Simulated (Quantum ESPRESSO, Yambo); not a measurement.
# Quasiparticle gap of CsI (Pm-3m) in Yambo, part 3 of 3

Wanted: ground state, empty states, screening and self-energy for CsI (Pm-3m).

Quantum ESPRESSO 7.5 and Yambo 5.3.0; PBE and many-body steps on it, plane waves. Known limits of the many-body steps: not at the basis limit; no spin-orbit coupling.

So far. Step 3 (Bands along the symmetry lines): The gap is 3.887 eV, as in the run before at this level. Step 4 (Empty states on the mesh, 4×4×4 mesh, 157 bands): On this mesh the gap is 3.887 eV.

## (6) Screening and self-energy, 4×4×4 mesh, 157 bands, screening to 149.7 eV

G0W0 replaces the xc potential by the self-energy, built once from these orbitals. Only a window of levels is corrected, while the sums run over the empty bands that the input names.

This step: G0W0 on PBE, plane waves, norm-conserving pseudopotentials.

The input, gw1.in:

```
HF_and_locXC
gw0
dyson
ppa
em1d
rim_cut
RandQpts= 1000000
RandGvec= 1 RL
EXXRLvcs= 76 Ry
VXCRLvcs= 304 Ry
Chimod= "HARTREE"
% BndsRnXp
 1 | 157 |
%
NGsBlkXp= 11 Ry
% LongDrXp
 1 | 1 | 1 |
%
% GbndRnge
 1 | 157 |
%
DysSolver= "n"
ExtendOut
PPAPntXp= 27.21138 eV
% QPkrange
 6 | 6 | 16 | 19 |
 1 | 1 | 16 | 19 |
%
```

Command:

```console
$ OMP_NUM_THREADS=1 mpirun -n 4 yambo -F gw1.in -J gw1 -C gw1 > gw1.log
```

The program printed:

```text
 Yambo, version 5.3.0

 [02] CORE Variables Setup
 =========================

  [... cell, symmetries and grids as in the set-up ...]

  [02.05] Energies & Occupations
  ==============================

  [X] === General ===
  [X] Electronic Temperature                        :  0.000000  0.000000 [eV K]
  [X] Bosonic    Temperature                        :  0.000000  0.000000 [eV K]
  [X] Finite Temperature mode                       : no
  [X] El. density                                   :  0.35700E+24 [cm-3]
  [X] Fermi Level                                   :  4.500338 [eV]

  [X] === Gaps and Widths ===
  [X] Conduction Band Min                           :  3.887360 [eV]
  [X] Valence Band Max                              :  0.000000 [eV]
  [X] Filled Bands                                  :  17
  [X] Empty Bands                                   :   18  157
  [X] Direct Gap                                    :  3.972814 [eV]
  [X] Direct Gap localized at k                     :  1
  [X] Indirect Gap                                  :  3.887360 [eV]
  [X] Indirect Gap between kpts                     :   6   1
  [X] Last valence band width                       :  1.295029 [eV]
  [X] 1st conduction band width                     :  3.311567 [eV]

 [03] Transferred momenta grid and indexing
 ==========================================

 IBZ Q-points                                      :  10
 BZ  Q-points                                      :   64

 K/Q-points units:
 rlu = crystal or reduced units; cc = cartesian coordinates; iku = interal k-units

 Q [ 1]         [rlu]:  0.000000  0.000000  0.000000
 Q [ 2]         [rlu]:  0.000000  0.000000  0.250000
 Q [ 3]         [rlu]:  0.000000  0.000000 -0.500000
 Q [ 4]         [rlu]:  0.000000  0.250000  0.250000
 Q [ 5]         [rlu]:  0.000000  0.250000 -0.500000
 Q [ 6]         [rlu]:  0.000000 -0.500000 -0.500000
 Q [ 7]         [rlu]:  0.250000  0.250000  0.250000
 Q [ 8]         [rlu]:  0.250000  0.250000 -0.500000
 Q [ 9]         [rlu]:  0.250000 -0.500000 -0.500000
 Q [10]         [rlu]: -0.500000 -0.500000 -0.500000

 [04] Coloumb potential Random Integration (RIM)
 ===============================================

  [04.01] RIM initialization
  ==========================

  * Diagonal components only detected *

  8 x (sBL volume)        :  0.048244 [a.u.]
  sBZ random points       :  1000000
  Points outside the sBZ  :   7992674
  RL volume               :  0.385954 [a.u.]
  Integrated volume       :  0.386308 [a.u.]

  [04.02] RIM integrals
  =====================

  Gamma point sphere radius             :  0.066034 [a.u.]
  Points outside the sphere             :   799758
  [Int_sBZ(q=0) 1/q^2]*(Vol_sBZ)^(-1/3) =:  7.677921
                                 should be <:  7.795600

  Summary of Coulomb integrals for non-metallic bands |Q|[au] RIM/Bare

  Q [1] 0.100000E-4 0.984904 * Q [2] 0.182020 1.050352
  Q [4] 0.257415 1.048056 * Q [7] 0.315267 1.034451
  Q [3] 0.364040 1.019613 * Q [5] 0.407009 1.017752
  Q [8] 0.445856 1.015471 * Q [6] 0.514830 1.012155
  Q [9] 0.546059 1.010963 * Q [10] 0.630535 1.008585

 [05] Dipoles
 ============

  [05.01] Setup: observables and procedures
  =========================================

  [WARNING] [x,Vnl] slows the Dipoles computation. To neglect it rename the ns.kb_pp file

 [06] Dynamic Dielectric Matrix (PPA)
 ====================================

 [WR./gw1//ndb.pp]---------------------------------------------------------------
  Brillouin Zone Q/K grids (IBZ/BZ)                :   10   64   10   64
  RL vectors                                       :   8829 [WF]
  Coulomb cutoff potential                         : none
  Electronic Temperature                           :  0.000000 [K]
  Bosonic    Temperature                           :  0.000000 [K]
  PPA    diel. fun.  energies                      : Perdew, Burke & Ernzerhof(X)+Perdew, Burke & Ernzerhof(C)
  wavefunctions                                    : Perdew, Burke & Ernzerhof(X)+Perdew, Burke & Ernzerhof(C)
  Global Gauge                                     : length
  X matrix size                                    :   437
  X band range                                     :    1  157
  X e/h energy range                               : -1.000000 -1.000000 [eV]
  X Time ordering                                  : R
  X Hxc Kernel                                     : HARTREE
  X Drude frequency                                :  0.000000  0.000000
  X poles                                          :  100.0000 [o/o]
  RL vectors in the sum                            :   8829
  [r,Vnl] included                                 : yes
  Field direction                                  :  0.577350E-5  0.577350E-5  0.577350E-5
  BZ energy Double Grid                            : no
  BZ energy DbGd points                            : 0
  BZ Q point size factor                           : -1.000000
  X Optical Averaged directions                    : none

 [07] Local Exchange-Correlation + Non-Local Fock
 ================================================

 [VXC] Plane waves :   57555
 [EXS] Plane waves :   7153

 QP @ state[ 1 ] K range:  1  1
 QP @ state[ 1 ] b range:  16  19
 QP @ state[ 2 ] K range:   6   6
 QP @ state[ 2 ] b range:  16  19

 [xc] Functional : Perdew, Burke & Ernzerhof(X)+Perdew, Burke & Ernzerhof(C)
 [xc] LIBXC used to calculate xc functional
  PP Number of Atomic Species                      :  2
  NLCC RL compoments                               :   57555
  PP Number of Atomic Species                      :  2
  NLCC RL compoments                               :   57555

 [xc] E_xc :  -25.08192 [Ha]
      E_xc :  -50.16385 [Ry]

  Local XC kind (lXC) : Perdew, Burke & Ernzerhof(X)+Perdew, Burke & Ernzerhof(C)
  Non-Local XC kind (nlXC) : Hartree-Fock

  Corrections @ K [1] :  [eV]
 <16|nlXC|16> = -16.09346  0.48696E-17 <16|lXC|16> = -13.12568 -0.94408E-16
 <17|nlXC|17> = -16.09339 -0.65536E-17 <17|lXC|17> = -13.12568  0.13041E-23
 <18|nlXC|18> = -3.927438 -0.13965E-17 <18|lXC|18> = -7.598695  0.94408E-16
 <19|nlXC|19> = -3.361523  0.13098E-19 <19|lXC|19> = -7.045202  0.65147E-32

  Corrections @ K [6] :  [eV]
 <16|nlXC|16> = -15.58553 -0.77468E-17 <16|lXC|16> = -12.30861  0.10873E-22
 <17|nlXC|17> = -16.17147  0.44256E-17 <17|lXC|17> = -13.22670  0.18882E-15
 <18|nlXC|18> = -3.298994 -0.13100E-17 <18|lXC|18> = -6.996226  0.15361E-21
 <19|nlXC|19> = -4.113268  0.57448E-18 <19|lXC|19> = -7.987631  0.47204E-16

 [08] Dyson equation: Newton solver
 ==================================

  [08.01] G0W0 (W PPA)
  ====================

  [  GW  ] Bands range     :    1  157
  [GW/PPA] G damping       :  0.100000 [eV]

  QP @ state[ 1 ] K range:  1  1
  QP @ state[ 1 ] b range:  16  19
  QP @ state[ 2 ] K range:   6   6
  QP @ state[ 2 ] b range:  16  19

   Sc/G bands                                       :    1  157
   Sc/G damping                                     :  0.100000 ev
   Sc bands terminator                              : no
   Sx RL components                                 :   7153

   QP @ state[ 1 ] K range                          :  1  1
   QP @ state[ 1 ] b range                          :  16  19
   QP @ state[ 2 ] K range                          :   6   6
   QP @ state[ 2 ] b range                          :  16  19
   GF energies kind                                 : Perdew, Burke & Ernzerhof(X)+Perdew, Burke & Ernzerhof(C)
   GF WF`s kind                                     : Perdew, Burke & Ernzerhof(X)+Perdew, Burke & Ernzerhof(C)
   Xs energies kind                                 : Perdew, Burke & Ernzerhof(X)+Perdew, Burke & Ernzerhof(C)
   Xs WF`s kind                                     : Perdew, Burke & Ernzerhof(X)+Perdew, Burke & Ernzerhof(C)

 [11] Game Over & Game summary
```

Hardware: 4 MPI ranks of Arm Neoverse V1, shared host.

Numbers from this step:

```yaml
g0w0_gap_on_the_points_computed: 5.649 eV
starting_gap_on_the_mesh: 3.887 eV
k_of_the_valence_top: 0, -0.5, -0.5
k_of_the_conduction_bottom: 0, 0, 0
least_direct_g0w0_gap_on_the_computed_points: 5.750 eV
z_at_the_valence_top: 0.8181
z_at_the_conduction_bottom: 0.8561
```

The gap on the mesh goes from 3.89 eV to 5.65 eV, a correction of +1.76 eV.

Limits: finite bands, cutoff and mesh; no spin-orbit coupling. v1 is the top filled band, c1 the lowest empty one. The levels before and after the correction (eV, zero at the valence-band top of each column):

```csv
,conduction bottom,valence top
Kohn-Sham,3.89,0.00
G0W0,5.65,0.00
```

```csv
,level,energy (eV)
Kohn-Sham,Γ v2-v1,-0.085
Kohn-Sham,Γ c1,3.887
Kohn-Sham,Γ c2,4.208
Kohn-Sham,(0 -0.5 -0.5) v2,-0.852
Kohn-Sham,(0 -0.5 -0.5) v1,0.000
Kohn-Sham,(0 -0.5 -0.5) c1,4.270
Kohn-Sham,(0 -0.5 -0.5) c2,4.944
G0W0,Γ v2-v1,-0.101
G0W0,Γ c1,5.649
G0W0,Γ c2,6.036
G0W0,(0 -0.5 -0.5) v2,-1.004
G0W0,(0 -0.5 -0.5) v1,0.000
G0W0,(0 -0.5 -0.5) c1,6.074
G0W0,(0 -0.5 -0.5) c2,6.879
```

## (7) Where the time went

Times are wall times on the hardware named with each run, good to a factor of about two.

```csv
step,time,memory (GiB)
ground state,7.7 s,0.33
bands along the symmetry lines,10 s,0.3
empty states on the mesh,37 s,0.6
```

## (8) Results

| Quantity | Value |
| --- | --- |
| PBE gap | 3.89 eV, indirect |
| G0W0 gap on the mesh | 5.65 eV |
| GW settings | 4×4×4 mesh, 157 bands, screening to 149.7 eV, Godby-Needs plasmon pole |
| known limits | not at the basis limit; no spin-orbit coupling |

What this shows: G0W0 moves the gap on the mesh from 3.89 eV to 5.65 eV (+1.76 eV), with Z of 0.82 and 0.86 at the edges. Only 2 of the mesh's irreducible points were corrected, so a valley elsewhere could overtake. The dearest step here is «screening and self-energy». Bands and cutoff are finite, so the gap is not at the basis limit. The miss can reach some tenths of an eV and take either sign; the mesh is an error of its own. In the G0W0 run levels were corrected at 2 k points alone, so a gap called «on the mesh» is the least over those, and an edge elsewhere would be missed. The many-body steps are scalar-relativistic: spin-orbit coupling is not in them.

[Paths, hosts, dates, memory and timing lines, banners, echoed tables and standing remarks are left out of the program output.]

[Logs are printed without paths, hosts, clocks, repeated set-up lines and the standing remarks that a program may print on its own settings, such as how far it seeks lower states.]

[Runs of the session that timed out or met a known fault of the program may be left out.]

[Hosts, paths, dates, database ids (printed as entryN), source tags and the programs' standing remarks are cut or masked in the printed files.]
